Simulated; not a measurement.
## Cs2PdCl4 (P4/mmm), small polaron or free hole

Question: is an added hole in Cs2PdCl4 (P4/mmm) a free carrier or a small polaron? The trial puts it on one Cl atom. The model is a cell of 42 host atoms; several levels of theory are compared, with their cost.

Method: plane-wave PAW DFT, HSE06 form with 0.35 exact exchange; relaxation of all atoms of a supercell at fixed charge in a uniform background; PAW set soft_1.

In doubt: the hybrid run may have settled on a false gap or state (step 2), so the values of those runs are not to be relied on; a hybrid run on one k-point (step 2), which bears on gaps, levels and energies.

**1. The structure**

The cell holds 42 atoms: 12 Cs, 6 Pd and 24 Cl. Its edges and angles: a = 10.466 Å, b = 10.466 Å, c = 13.812 Å, α = 90.0°, β = 90.0°, γ = 90.0°. It derives from Cs2PdCl4 (space group P4/mmm). Nearest the centre at fractional (0.719, 0.500, 0.667): Cl36 at 0.00 Å, Pd34 at 2.45 Å, Cl42 at 3.25 Å, Cl40 at 3.25 Å, Cs30 at 3.50 Å, Cs32 at 3.50 Å, Cs16 at 3.50 Å, Cs18 at 3.50 Å. The cell carries charge +1.

Screening for the image-charge correction: ε∞ = (2.83, 2.83, 2.47), ε0 = (5.24, 5.24, 4.62), computed on the host (DFPT, PBEsol).

The cell's shortest repeat is 10.5 Å.

The centre named in tables marks the trial (one Cl atom), and distances without another origin count from it. The distances above are those of the displaced start.

**2. Relaxation with the hole, HSE06 (α = 0.35)**

Semilocal functionals spread an added carrier through self-interaction, so the relaxation is made with exact exchange mixed in. The share of exact exchange was chosen, not fitted; 1/ε∞ of the host is 0.37. A carrier doesn't trap itself from the perfect lattice, where equivalent sites compete, so the atoms around the trial site start displaced and the spin starts there. The total moment is locked to that of one carrier.

Input file qp1_M1_trap.hrelax_smeared/input.yaml:

```yaml
crystal:
  lattice:
    - [7.40056238, 7.40056238, 0.0]
    - [-7.40056238, 7.40056238, 0.0]
    - [0.0, 0.0, 13.81248539]
  atoms:
    - { symbol: Cs, position: [0.25, 0.25, 0.166667] }
    - { symbol: Cs, position: [0.75, 0.75, 0.166667] }
    - { symbol: Cs, position: [0.25, 0.75, 0.166667] }
    - { symbol: Cs, position: [0.75, 0.25, 0.166667] }
    - { symbol: Pd, position: [0.0, 0.0, 0.0] }
    - { symbol: Pd, position: [0.5, 0.5, 0.0] }
    - { symbol: Cl, position: [0.219469, 0.0, 0.0] }
    - { symbol: Cl, position: [0.719469, 0.5, 0.0] }
    - { symbol: Cl, position: [0.280531, 0.5, 0.0] }
    - { symbol: Cl, position: [0.780531, 0.0, 0.0] }
    - { symbol: Cl, position: [0.0, 0.780531, 0.0] }
    - { symbol: Cl, position: [0.5, 0.280531, 0.0] }
    - { symbol: Cl, position: [0.0, 0.219469, 0.0] }
    - { symbol: Cl, position: [0.5, 0.719469, 0.0] }
    - { symbol: Cs, position: [0.25, 0.25, 0.5] }
    - { symbol: Cs, position: [0.75, 0.75, 0.5] }
    - { symbol: Cs, position: [0.25, 0.75, 0.5] }
    - { symbol: Cs, position: [0.75, 0.25, 0.5] }
    - { symbol: Pd, position: [0.0, 0.0, 0.333333] }
    - { symbol: Pd, position: [0.5, 0.5, 0.333333] }
    - { symbol: Cl, position: [0.219469, 0.0, 0.333333] }
    - { symbol: Cl, position: [0.719469, 0.5, 0.333333] }
    - { symbol: Cl, position: [0.280531, 0.5, 0.333333] }
    - { symbol: Cl, position: [0.780531, 0.0, 0.333333] }
    - { symbol: Cl, position: [0.0, 0.780531, 0.333333] }
    - { symbol: Cl, position: [0.5, 0.280531, 0.333333] }
    - { symbol: Cl, position: [0.0, 0.219469, 0.333333] }
    - { symbol: Cl, position: [0.5, 0.719469, 0.333333] }
    - { symbol: Cs, position: [0.25, 0.25, 0.833333] }
    - { symbol: Cs, position: [0.75, 0.75, 0.833333] }
    - { symbol: Cs, position: [0.25, 0.75, 0.833333] }
    - { symbol: Cs, position: [0.75, 0.25, 0.833333] }
    - { symbol: Pd, position: [0.0, 0.0, 0.666667] }
    - { symbol: Pd, position: [0.485677, 0.5, 0.666667] }
    - { symbol: Cl, position: [0.219469, 0.0, 0.666667] }
    - { symbol: Cl, position: [0.719469, 0.5, 0.666667], spin: 1.0 }
    - { symbol: Cl, position: [0.280531, 0.5, 0.666667] }
    - { symbol: Cl, position: [0.780531, 0.0, 0.666667] }
    - { symbol: Cl, position: [0.0, 0.780531, 0.666667] }
    - { symbol: Cl, position: [0.5, 0.280531, 0.666667] }
    - { symbol: Cl, position: [0.0, 0.219469, 0.666667] }
    - { symbol: Cl, position: [0.5, 0.719469, 0.666667] }
  host:
    repeats: [1, 1, 3]
    atoms:
      - { symbol: Cs, position: [0.25, 0.25, 0.5] }
      - { symbol: Cs, position: [0.75, 0.75, 0.5] }
      # ... 12 more atoms of the perfect host
total_charge: 1
basis:
  ecutwfc: 420
  xc_grid: 2
hamiltonian:
  xc: { preset: hse06, exx: 0.35 }
  pseudopotentials: { kind: paw, paw: { folder: soft_1 } }
kpoints:
  mp_grid: { grid: [1, 1, 1] }
magnetization:
  spin_polarized: true
  initial_magnetization: 1
  spin_locking: { lock_magnetization: hard }
scf:
  occupations: { method: fermi_dirac, width: 0.01 }
  max_iter: 80
output:
  forces: true
  charged_corrections:
    epsilon: [2.83, 2.83, 2.47]
    static_epsilon: [5.24, 5.24, 4.62]
    defect_position: [0.719469, 0.5, 0.666667]
relax:
  f_tol: 0.03
  max_steps: 45
  random_displacement: { amplitude: 0.02, seed: 3367 }
checkpoint:
  write: "../qp1_M1_trap.hrelax_smeared.run"
  compress: false
  write_wavefunctions: true
  write_every: 100000
```

Command:

```bash
> dft run input.yaml --threads 8 --pin off --max-ram 17899MiB --backend cpu --events-out ev --progress --plain --runs-dir out
```

Numbers of over 12 decimals in the logs are rounded to 6 here.

The program printed:

```text
[... repeated set-up lines and file paths are left out, and long positions are rounded to six places ...]
exact exchange: scf.exx.singularity resolves to wigner_seitz, which cuts the screened interaction at the faces of the exchange supercell's Wigner-Seitz cell, so that each pair interacts once, at the shortest of its separations (the periodic images that this [...]
Engine: dft, aarch64-unknown-linux-gnu
Pseudopotentials: kind: paw
Pseudopotential: Cs, paw, valence charge 9, recommended cutoff 420 eV (normal), soft_1/Cs.paw
Pseudopotential: Pd, paw, valence charge 18, recommended cutoff 420 eV (normal), soft_1/Pd.paw
Pseudopotential: Cl, paw, valence charge 7, recommended cutoff 420 eV (normal), soft_1/Cl.paw
Functional definition: unnamed
  parameter a_1 = 0.35
  parameter omega_1 = 0.207870/angstrom
  exchange = pbe_x + (-a_1)*pbe_x_sr(omega_1) + a_1*exact_x_sr(omega_1)
  correlation = pbe_c
Crystal: 42 atoms, lattice volume = 1512.973 Å³
Basis set: ecut = 420 eV, 29571 PW (Γ), exchange–correlation on 144×144×192 points (8 copies of the dense FFT grid, shifted against one another)
Bands: 234, of which v1, the nominal top of the filled ones, is band 192 counted from 1 (191 counted from 0)
Symmetry: 1 space group operations
k-points: 1
Non-local potential: Cs, projectors of the file, l = 0: 3, l = 1: 2, l = 2: 2, l = 3: 2
Non-local potential: Pd, projectors of the file, l = 0: 2, l = 1: 2, l = 2: 2, l = 3: 1
Non-local potential: Cl, projectors of the file, l = 0: 2, l = 1: 2, l = 2: 1
PAW form: soft (Blöchl's): semilocal exchange-correlation on the pseudo side does not see the compensation charge
PAW frozen core: Cs, regenerated for the run's functional, and the local potential with it (the file was generated under x = pbe(κ = 0.804, μ = 0.219515), c = pbe(β = 0.066725))
PAW frozen core: Pd, regenerated for the run's functional, and the local potential with it (the file was generated under x = pbe(κ = 0.804, μ = 0.219515), c = pbe(β = 0.066725))
PAW frozen core: Cl, regenerated for the run's functional, and the local potential with it (the file was generated under x = pbe(κ = 0.804, μ = 0.219515), c = pbe(β = 0.066725))
PAW one-centre angular grid: Cs, 194 points (default); XC on 96 Gauss nodes
PAW one-centre angular grid: Pd, 590 points (default); XC on 64 Gauss nodes
PAW one-centre angular grid: Cl, 110 points (default); XC on 64 Gauss nodes
Initial density: superposition of atomic densities (chi_scale 0.1, normalization cell, long waves kept (reshape's long-wave potential 0.03 eV rms))
Starting moments: Σ|m| = 1 μB on 1 of 42 sites
Initial wavefunctions: pseudopotential atomic-orbital guess
Functional: x = pbe(κ = 0.804, μ = 0.219515), c = pbe(β = 0.066725), warm-up for x = pbe(κ = 0.804, μ = 0.219515) + 0.35 (exact − pbe) at short range (hse, ω = 0.207870 Å⁻¹), c = pbe(β = 0.066725)
iter 1 solved again at ethr=3.40e-2 eV; its pass at ethr=1.00e-1 eV (dr2=1.30e2 eV) is discarded
SCF iter   1: F=—  HF=-135889.980706 eV  |F-HF|=—  |Δ(HF+E_count)|=         —  Δρ=3.58e-2 (↑3.26e-2 ↓3.58e-2)  dr2=1.31e2  dr2_m=3.39e-1  M=1.000 μB ∫|m|=1.115 μB  β_m=0.30  ethr=3.40e-2  ⟨swp⟩=7.0  Hψ=2445  notcnv=0
preconditioner: auto → none  [insulator: Δε(μ)=0.050 eV  Ē_g=10.055 eV  σ=0.010 eV  W_gap=0.85  n_scr=252 (ndim 8)  ℏωp=16.8 eV  f_vac=0.111  D(μ)=15.85/eV (n_scr^D=66)]
SCF iter   2: F=—  HF=-135867.387662 eV  |F-HF|=—  |Δ(HF+E_count)|=    2.26e1  Δρ=2.32e-2 (↑2.21e-2 ↓2.32e-2)  dr2=4.39e1  dr2_m=1.42e-1  M=1.000 μB ∫|m|=1.155 μB  β_m=0.27  ethr=3.40e-2  ⟨swp⟩=6.0  Hψ=1255  notcnv=0
SCF iter   3: F=—  HF=-135859.446775 eV  |F-HF|=—  |Δ(HF+E_count)|=    7.94e0  Δρ=1.01e-2 (↑1.00e-2 ↓1.01e-2)  dr2=5.29e0  dr2_m=1.24e-1  M=1.000 μB ∫|m|=1.079 μB  β_m=0.36  ethr=1.15e-2  ⟨swp⟩=5.5  Hψ=1065  notcnv=0
SCF iter   4: F=—  HF=-135858.909636 eV  |F-HF|=—  |Δ(HF+E_count)|=   5.37e-1  Δρ=1.10e-2 (↑4.99e-3 ↓1.10e-2)  dr2=7.28e0  dr2_m=2.61e-1  M=1.000 μB ∫|m|=1.132 μB  β_m=0.30  ethr=1.38e-3  ⟨swp⟩=13.0  Hψ=1564  notcnv=0
SCF iter   5: F=—  HF=-135858.034814 eV  |F-HF|=—  |Δ(HF+E_count)|=   8.75e-1  Δρ=1.07e-2 (↑3.52e-3 ↓1.07e-2)  dr2=4.84e0  dr2_m=3.27e-1  M=1.000 μB ∫|m|=1.088 μB  β_m=0.28  ethr=1.38e-3  ⟨swp⟩=7.0  Hψ=1154  notcnv=0  defer=4
SCF iter   6: F=—  HF=-135858.055263 eV  |F-HF|=—  |Δ(HF+E_count)|=   2.04e-2  Δρ=6.99e-3 (↑3.21e-3 ↓6.99e-3)  dr2=2.60e0  dr2_m=1.12e-1  M=1.000 μB ∫|m|=1.101 μB  β_m=0.23  ethr=1.26e-3  ⟨swp⟩=6.0  Hψ=1051  notcnv=0  defer=2
SCF iter   7: F=—  HF=-135858.045276 eV  |F-HF|=—  |Δ(HF+E_count)|=   9.99e-3  Δρ=9.93e-3 (↑2.25e-3 ↓9.93e-3)  dr2=4.88e0  dr2_m=2.72e-1  M=1.000 μB ∫|m|=1.114 μB  β_m=0.16  ethr=6.78e-4  ⟨swp⟩=6.0  Hψ=1030  notcnv=0  defer=2
SCF iter   8: F=—  HF=-135857.877401 eV  |F-HF|=—  |Δ(HF+E_count)|=   1.68e-1  Δρ=8.41e-3 (↑1.51e-3 ↓8.41e-3)  dr2=3.07e0  dr2_m=2.42e-1  M=1.000 μB ∫|m|=1.112 μB  β_m=0.49  ethr=6.78e-4  ⟨swp⟩=4.0  Hψ=965  notcnv=0
SCF iter   9: F=—  HF=-135858.035656 eV  |F-HF|=—  |Δ(HF+E_count)|=   1.58e-1  Δρ=9.42e-3 (↑1.95e-3 ↓9.42e-3)  dr2=4.44e0  dr2_m=2.47e-1  M=1.000 μB ∫|m|=1.110 μB  β_m=0.35  ethr=6.78e-4  ⟨swp⟩=5.0  Hψ=1054  notcnv=0
SCF iter  10: F=—  HF=-135857.935325 eV  |F-HF|=—  |Δ(HF+E_count)|=   1.00e-1  Δρ=6.76e-3 (↑7.34e-4 ↓6.76e-3)  dr2=2.22e0  dr2_m=1.48e-1  M=1.000 μB ∫|m|=1.110 μB  β_m=0.30  ethr=6.78e-4  ⟨swp⟩=5.0  Hψ=1000  notcnv=0
SCF iter  11: F=—  HF=-135857.986819 eV  |F-HF|=—  |Δ(HF+E_count)|=   5.15e-2  Δρ=9.43e-3 (↑8.60e-4 ↓9.43e-3)  dr2=4.24e0  dr2_m=2.78e-1  M=1.000 μB ∫|m|=1.125 μB  β_m=0.19  ethr=5.81e-4  ⟨swp⟩=3.0  Hψ=944  notcnv=0
SCF iter  12: F=—  HF=-135857.779866 eV  |F-HF|=—  |Δ(HF+E_count)|=   2.07e-1  Δρ=3.73e-3 (↑6.18e-4 ↓3.73e-3)  dr2=6.55e-1  dr2_m=4.01e-2  M=1.000 μB ∫|m|=1.078 μB  β_m=0.22  ethr=5.81e-4  ⟨swp⟩=4.0  Hψ=946  notcnv=0
SCF iter  13: F=—  HF=-135857.781267 eV  |F-HF|=—  |Δ(HF+E_count)|=   1.40e-3  Δρ=5.04e-3 (↑4.15e-4 ↓5.04e-3)  dr2=1.08e0  dr2_m=8.27e-2  M=1.000 μB ∫|m|=1.090 μB  β_m=0.18  ethr=1.71e-4  ⟨swp⟩=7.0  Hψ=1062  notcnv=0  defer=2
SCF iter  14: F=—  HF=-135857.754094 eV  |F-HF|=—  |Δ(HF+E_count)|=   2.72e-2  Δρ=3.63e-3 (↑3.25e-4 ↓3.63e-3)  dr2=5.59e-1  dr2_m=4.40e-2  M=1.000 μB ∫|m|=1.077 μB  β_m=0.20  ethr=1.71e-4  ⟨swp⟩=3.0  Hψ=938  notcnv=0  defer=2
SCF iter  15: F=—  HF=-135857.754354 eV  |F-HF|=—  |Δ(HF+E_count)|=   2.60e-4  Δρ=2.71e-3 (↑2.42e-4 ↓2.71e-3)  dr2=3.23e-1  dr2_m=2.60e-2  M=1.000 μB ∫|m|=1.075 μB  β_m=0.18  ethr=1.46e-4  ⟨swp⟩=4.0  Hψ=942  notcnv=0  defer=2
[...]
SCF iter   9: F=—  HF=-135988.705712 eV  |F-HF|=—  |Δ(HF+E_count)|=   1.14e-9  Δρ=2.57e-7 (↑5.29e-8 ↓2.57e-7)  dr2=9.86e-10  dr2_m=2.74e-10  M=1.000 μB ∫|m|=1.173 μB  β_m=0.83  ethr=8.80e-12 (applied; sched 1.00e-12)  ⟨swp⟩=6.0  Hψ=870  notcnv=0
SCF iter  10: F=—  HF=-135988.705712 eV  |F-HF|=—  |Δ(HF+E_count)|=   1.66e-9  Δρ=1.68e-7 (↑7.48e-8 ↓1.68e-7)  dr2=8.23e-10  dr2_m=1.02e-10  M=1.000 μB ∫|m|=1.173 μB  β_m=0.91  ethr=8.81e-12 (applied; sched 1.00e-12)  ⟨swp⟩=4.5  Hψ=863  notcnv=0
SCF iter  11: F=—  HF=-135988.705712 eV  |F-HF|=—  |Δ(HF+E_count)|=   1.11e-9  Δρ=1.43e-7 (↑9.75e-8 ↓1.43e-7)  dr2=1.09e-9  dr2_m=4.57e-11  M=1.000 μB ∫|m|=1.173 μB  β_m=0.82  ethr=8.75e-12 (applied; sched 1.00e-12)  ⟨swp⟩=5.5  Hψ=864  notcnv=0
SCF iter  12: F=-135988.705712 eV  HF=-135988.705712 eV  |F-HF|=2.04e-10  |Δ(HF+E_count)|=  9.31e-10  Δρ=8.73e-8 (↑5.67e-8 ↓8.73e-8)  dr2=3.35e-10  dr2_m=2.45e-11  M=1.000 μB ∫|m|=1.173 μB  ethr=8.77e-12 (applied; sched 1.00e-12)  ⟨swp⟩=5.5  Hψ=869  notcnv=0
SCF 38 converged in 12 iterations: F = -135988.705712 eV  dr2 = 3.35e-10
  Residual-converged pass: ⟨swp⟩=3.0  Hψ=1004  notcnv=0  max |occ|·‖R‖ = 4.1e-7 eV (tolerance 4.5e-7 eV)  dr2=4.15e-10  dr2_m=2.53e-11  dr2_onsite=1.71e-11  max |Δocc| = 4.8e-20
hybrid outer 2: dexx = +1.118e-5 eV, tail = 3.14e-7 eV, Δε = 3.40e-3 eV (about 3.44e-4 eV left of the loop's levels), ΔF = 2.83e-1 eV/Å (tail 5.45e-2)
SCF iter   1: F=—  HF=-135988.705710 eV  |F-HF|=—  |Δ(HF+E_count)|=         —  Δρ=9.21e-7 (↑9.21e-7 ↓9.09e-7)  dr2=5.30e-8  dr2_m=2.98e-10  M=1.000 μB ∫|m|=1.173 μB  β_m=0.30  ethr=2.01e-10  ⟨swp⟩=13.0  Hψ=1567  notcnv=0
SCF iter   2: F=—  HF=-135988.705710 eV  |F-HF|=—  |Δ(HF+E_count)|=   6.29e-9  Δρ=6.18e-7 (↑6.18e-7 ↓6.15e-7)  dr2=1.91e-8  dr2_m=2.59e-10  M=1.000 μB ∫|m|=1.173 μB  β_m=0.48  ethr=1.33e-11  ⟨swp⟩=3.0  Hψ=872  notcnv=0
SCF iter   3: F=—  HF=-135988.705710 eV  |F-HF|=—  |Δ(HF+E_count)|=   4.63e-9  Δρ=2.42e-7 (↑1.81e-7 ↓2.42e-7)  dr2=4.36e-9  dr2_m=1.04e-10  M=1.000 μB ∫|m|=1.173 μB  β_m=0.51  ethr=1.02e-11 (applied; sched 4.95e-12)  ⟨swp⟩=3.5  Hψ=999  notcnv=0  defer=1
SCF iter   4: F=-135988.705710 eV  HF=-135988.705710 eV  |F-HF|=1.16e-10  |Δ(HF+E_count)|=   1.72e-9  Δρ=1.34e-7 (↑5.78e-8 ↓1.34e-7)  dr2=2.36e-10  dr2_m=6.65e-11  M=1.000 μB ∫|m|=1.173 μB  ethr=8.76e-12 (applied; sched 1.07e-12)  ⟨swp⟩=4.5  Hψ=868  notcnv=0  defer=1
SCF 39 converged in 4 iterations: F = -135988.705710 eV  dr2 = 2.36e-10
  Residual-converged pass: ⟨swp⟩=3.0  Hψ=1037  notcnv=0  max |occ|·‖R‖ = 5.0e-7 eV (tolerance 5.5e-7 eV)  dr2=2.47e-10  dr2_m=6.82e-11  dr2_onsite=3.82e-11  max |Δocc| = 1.8e-22
hybrid outer 3: dexx = +9.950e-9 eV, tail = 1.60e-9 eV, Δε = 3.40e-5 eV (about 1.01e-5 eV left of the loop's levels), ΔF = 9.67e-3 eV/Å (tail 3.64e-3)
this state was not tested for a lower state beside it, because the functional holds exact exchange (a hybrid, or Hartree-Fock), whose exchange loop this test does not read (fock_operator); [...]
relax step   7: F+E_penalty+E_count = -135988.70571036 eV  Δ(F+E_penalty+E_count) = -2.340e-3 eV  max|allowed force component| = 2.194e-2 eV/Å  Δτ_max = 0.0120 Å  (21 SCF iters, accepted)
hybrid SCF converged: 3 outer / 21 inner (+0 warm-up), last move |dexx| = 9.95e-9 eV, tail = 1.60e-9 eV
Magnetization: 1.0000 μB (192.0000 up, 191.0000 down)
Absolute magnetization: 1.1723 μB (∫|ρ↑−ρ↓|, with the PAW one-centre terms)
Spin contamination: 0.0070 ħ² per cell (⟨S²⟩ above its minimum at these occupations)
Per-site moments (μB) at R_I (Å): [(1.516884507774721e-5, 1.440268), (1.5159213636239846e-5, 1.439834), (1.5210558241860698e-5, 1.440198), [... 39 left out ...]
Free energy (F): -135988.705710 eV
Harris-Foulkes:  -135988.705710 eV  (|F-HF|=1.16e-10)
Internal energy: -135988.705710 eV  (E = F + TS)
E sigma→0 (E₀):  -135988.705710 eV
Fermi energy:    1.225788 (↑ 2.284132, ↓ 1.222811) eV
--- Per-component energies (eV) ---
  E_band       = -4711.922495
  E_kinetic    = 8092.913300
  E_local      = -39872.327342  (includes V_loc(G=0)·N_el)
  E_nonlocal   = 3246.801886
  E_hartree    = 16483.554097
  E_xc         = -4030.706597
  E_vxc        = -3955.776787  (∫ρ·V_xc dr)
  E_exx        = -1382.950165  (= α·E_x^exact, valence–valence)
  E_paw        = -99693.998495  (= ΣΔE_a)
  E_vpaw       = -2424.744713  (= ΣTr[D̂ρ^β])
  E_aug_tail   = 0.003901  (compensation charges beyond the density's cutoff)
  E_ewald      = -18820.971815
  E_core_change = -11.024480  (= ΣΔE_core)
  E_smearing   = -0.000000  (= −TS)
  E_closure    = 0.000001  (closes the sum)
  E_deformation_potential = 9.832619  (in the stress; not in F)
  Σ components = -135988.705710   (vs F -135988.705710, Δ=0.00e0)
--- Forces (eV/Å), atoms counted from 1 ---
  atom   1  Cs    -0.00023302     0.00107623    -0.00047985
  atom   2  Cs    -0.00034477    -0.00170173    -0.00098054
  [... 13 atoms left out ...]
  atom  16  Cs     0.00019893    -0.00014289    -0.00753454
  [... 1 atom left out ...]
  atom  18  Cs     0.00039889     0.00098698    -0.00791630
  [... 11 atoms left out ...]
  atom  30  Cs     0.00151549     0.00427016     0.00623364
  [... 1 atom left out ...]
  atom  32  Cs     0.00450509     0.00217762     0.00682826
  [... 1 atom left out ...]
  atom  34  Pd    -0.02193744    -0.01997395    -0.00422825
  [... 1 atom left out ...]
  atom  36  Cl     0.01036349     0.00952116     0.00154142
  [... 2 atoms left out ...]
  atom  39  Cl     0.00245442    -0.00266171     0.00392688
  atom  40  Cl     0.00445433     0.00100801    -0.00172284
  atom  41  Cl    -0.00469570     0.00406151     0.00061101
  atom  42  Cl     0.00178917     0.00379436    -0.00428417
  max |Σ_I F_I| component: 6.00e-5 eV/Å
--- Charged-cell corrections in eV (Makov–Payne, q = +1.000 e, ε = [5.240, 5.240, 4.620]) ---
  F (periodic)     = -135988.705710  (uncorrected; the corrections below are reported, never added to it)
  E_corr1          = +0.339363  (monopole, q²α_M/2ε̄L, of the cell on which ε is isotropic)
  F Makov-Payne    = -135988.366348  (F + E_corr1; no measured alignment; for a localised charge, not one spread in a band: unchecked)
  no potential alignment in this run, which stands beside a crystal: run the host's input off dft write-host-input, and read the two finished runs by dft place-levels (neither reads a slab, a wire or a sheet, whose cell leaves a vacuum)
--- Band table (eV) ---
  k-point 0 ↑: bands = ["-91.2267", "-88.0924", "-87.9106", "-87.9084", [... 204 left out ...] "9.0387", "9.1772", "9.3150", "9.4492"]
  k-point 0 ↓: bands = ["-90.4770", "-88.0924", "-87.9071", "-87.9052", [... 204 left out ...] "9.0447", "9.1865", "9.3198", "9.4532"]
  guard bands above this table: 22 of the run's 234 bands. The solve was not asked for them (output.publish_guard_bands: true or output.eigenvalues: true publishes all)
--- Relaxed structure (7 steps of the walk, 7 accepted, 0 SCFs on fresh bases) ---
  F+E_penalty+E_count = -135988.70571036 eV   max|allowed force component| = 2.194e-2 eV/Å
  atoms:
    - { symbol: Cs, position: [0.242919, 0.245261, 0.166593] }
    - { symbol: Cs, position: [0.756330, 0.754869, 0.166647] }
    [... 13 atoms left out ...]
    - { symbol: Cs, position: [0.738397, 0.743795, 0.493933] }
    [... 1 atom left out ...]
    - { symbol: Cs, position: [0.738671, 0.256026, 0.493937] }
    [... 11 atoms left out ...]
    - { symbol: Cs, position: [0.738870, 0.743576, 0.839360] }
    [... 1 atom left out ...]
    - { symbol: Cs, position: [0.738736, 0.256168, 0.839315] }
    [... 1 atom left out ...]
    - { symbol: Pd, position: [0.499540, 0.499871, 0.666838] }
    [... 1 atom left out ...]
    - { symbol: Cl, position: [0.719926, 0.499929, 0.666608] }
    [... 2 atoms left out ...]
    - { symbol: Cl, position: [-0.000438, 0.787830, 0.665680] }
    - { symbol: Cl, position: [0.499514, 0.279672, 0.666727] }
    - { symbol: Cl, position: [-0.000371, 0.211886, 0.666193] }
    - { symbol: Cl, position: [0.499420, 0.720080, 0.667040] }
```

Elapsed: 58 min, on 8 threads of Arm Neoverse V2, shared host; peak memory 4.6 GiB; 7.3 h of CPU time.

Relaxation path:

```csv
step,energy less that of the first step (eV),largest force component (eV/Å)
1,0.0000,2.5685
2,-0.3151,0.4136
3,-0.4026,0.1433
4,-0.4182,0.3898
5,-0.4840,0.1409
6,-0.4975,0.0515
7,-0.4999,0.0219
```

The atoms that moved most (Å, from the sites as typed, ahead of the random displacement):

```csv
atom,dx,dy,dz,length
Cs16,-0.041,-0.130,-0.083,0.160
Cs32,-0.130,-0.036,0.083,0.158
Cs18,-0.129,-0.038,-0.083,0.158
Cs30,-0.035,-0.128,0.084,0.157
Cs29,0.034,0.123,0.083,0.153
Cs17,0.123,0.037,-0.082,0.153
Cs15,0.036,0.123,-0.083,0.152
Cs31,0.122,0.031,0.084,0.151
```

The moves above count from the input, in which the atoms at the trial site were already displaced.

Neighbours of the ideal centre at the end:

```csv
atom,distance (Å)
Cl36,0.005
Pd34,2.302
Cl42,3.257
Cl40,3.258
Cs30,3.497
Cs32,3.499
Cs16,3.499
Cs18,3.500
```

Largest moments: 0.56 μB on Pd33, 0.14 μB on Cl41 and 0.14 μB on Cl39. The sizes of the moments in the atoms' spheres add to about 0.9 μB, shared by 2.2 atoms in effect, 97 % of it within 3.2 Å of the largest: the carrier is localised, 6.0 Å from the trial site.

**3. The states that it is compared with**

Its energy has a meaning only beside the cell without the carrier and the carrier left in the undistorted cell, under the same functional.

Times on 8 threads of Arm Neoverse V2, shared host:

```csv
charge,start,kind,largest moment on one atom (μB),time
0,ideal sites,relaxation,-,2.2 min
+1,the relaxed neutral cell,"single point, state in doubt",0.07,4.2 min
```

Distances from Pd33, which holds the largest moment, without and with the hole:

```csv
atom,without (Å),with (Å),change (Å)
Cl41,2.30,2.22,-0.08
Cl39,2.30,2.22,-0.08
Cl38,2.30,2.29,-0.01
Cl35,2.30,2.29,-0.01
```

Among the unlike neighbours of Pd33, the distance changes most, or as much as any, to Cl41, from 2.30 to 2.22 Å.

[end of part 1 of 3]

[Logs are printed without paths, hosts, clocks, repeated set-up lines and the standing remarks that a program may print on its own settings, such as how far it seeks lower states.]

[Hosts, paths, dates, database ids (printed as entryN), source tags and the programs' standing remarks are cut or masked in the printed files.]

[For some hosts the program warned that the k-mesh of the response run may be too coarse for force constants and the static dielectric constant; such warnings are not shown here.]
